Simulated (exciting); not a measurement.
RbBe2BO3F2, space group R32, O K edge of atom 4, with nearest neighbours 1 B at 1.37 Å and 2 Be at 1.64 Å (site symmetry 2); the tensor is averaged over the atoms equivalent by symmetry. Method: exciting, all-electron LAPW+lo, LDA, exchange and screened direct term (singlet BSE), 3×3×3 shifted k points, 43 conduction bands, |G+q| up to 3 bohr⁻¹, full RPA screening with nempty = 75, Lorentzian half width 0.45 eV.

```xyz
9
Lattice="2.2193 1.2813 6.6067 -2.2193 1.2813 6.6067 0.0000 -2.5627 6.6067" Properties=species:S:1:pos:R:3 pbc="T T T"
Rb    0.0000    0.0000    0.0000
F     0.0000    0.0000   14.4224
F     0.0000    0.0000    5.3976
O    -0.6837    1.1842    9.9100
O     1.3673    0.0000    9.9100
O    -0.6837   -1.1842    9.9100
B     0.0000    0.0000    9.9100
Be    0.0000    0.0000   15.9525
Be    0.0000    0.0000    3.8675
```

Energy from the Kohn–Sham onset, core level to the lowest empty state found on the meshes used; scaled to the maximum of the polarisation mean:

| E (eV) | curve 1 | curve 2 |
| --- | --- | --- |
| -6.0 | 0.04 | 0.01 |
| -5.5 | 0.05 | 0.01 |
| -5.0 | 0.06 | 0.02 |
| -4.5 | 0.09 | 0.02 |
| -4.0 | 0.15 | 0.02 |
| -3.5 | 0.29 | 0.03 |
| -3.0 | 0.70 | 0.04 |
| -2.5 | 1.82 | 0.05 |
| -2.0 | 1.07 | 0.08 |
| -1.5 | 0.41 | 0.12 |
| -1.0 | 0.24 | 0.14 |
| -0.5 | 0.22 | 0.23 |
| 0.0 | 0.30 | 0.30 |
| 0.5 | 0.37 | 0.30 |
| 1.0 | 0.48 | 0.36 |
| 1.5 | 0.45 | 0.45 |
| 2.0 | 0.34 | 0.49 |
| 2.5 | 0.32 | 0.53 |
| 3.0 | 0.36 | 0.69 |
| 3.5 | 0.30 | 0.96 |
| 4.0 | 0.28 | 1.21 |
| 4.5 | 0.31 | 1.34 |
| 5.0 | 0.32 | 1.12 |
| 5.5 | 0.36 | 0.95 |
| 6.0 | 0.36 | 0.73 |
| 6.5 | 0.33 | 0.59 |
| 7.0 | 0.33 | 0.51 |
| 7.5 | 0.28 | 0.46 |
| 8.0 | 0.26 | 0.43 |
| 8.5 | 0.21 | 0.44 |
| 9.0 | 0.17 | 0.44 |
| 9.5 | 0.15 | 0.42 |
| 10.0 | 0.15 | 0.36 |
| 10.5 | 0.19 | 0.27 |
| 11.0 | 0.20 | 0.23 |
| 11.5 | 0.22 | 0.24 |
| 12.0 | 0.23 | 0.22 |
| 12.5 | 0.19 | 0.19 |
| 13.0 | 0.15 | 0.17 |
| 13.5 | 0.14 | 0.16 |
| 14.0 | 0.14 | 0.15 |
| 14.5 | 0.15 | 0.13 |
| 15.0 | 0.16 | 0.12 |
| 15.5 | 0.15 | 0.10 |
| 16.0 | 0.13 | 0.09 |
| 16.5 | 0.11 | 0.08 |
| 17.0 | 0.10 | 0.08 |
| 17.5 | 0.11 | 0.08 |
| 18.0 | 0.11 | 0.08 |

Question: The curves are the diagonal elements of Im ε for ε ∥ c and ⊥ c. Which is which?

Curve 1: ε ∥ c, maxima -2.4 eV (1.91), 1.1 eV (0.49) and 5.7 eV (0.38); 2 lower ones aren't listed. Curve 2: ε ⊥ c, maxima 4.4 eV (1.35). A K edge probes the empty p states along ε, which follow the bonds' lengths and directions.

Wall times in the study that this comes from, which may hold more runs than are used here (exciting, LDA, LAPW, RbBe2BO3F2, 9 atoms, k-mesh 3×3×3), all on 4 MPI ranks of Arm Neoverse V1, shared host:

| run | empty bands | runs | wall time |
| --- | --- | --- | --- |
| SCF | – | 2 | 5.2 to 5.5 min each |
| core-level BSE | 43 | 1 | 43 min |

Each time is that of one step. Some steps read the files of earlier runs, which need not all be listed here.

[Banner, clock and machine lines of the logs are left out without a mark of their own.]

[Logs are printed without paths, hosts, clocks, repeated set-up lines and the standing remarks that a program may print on its own settings, such as how far it seeks lower states.]

[Hosts, paths, dates, database ids (printed as entryN), source tags and the programs' standing remarks are cut or masked in the printed files.]
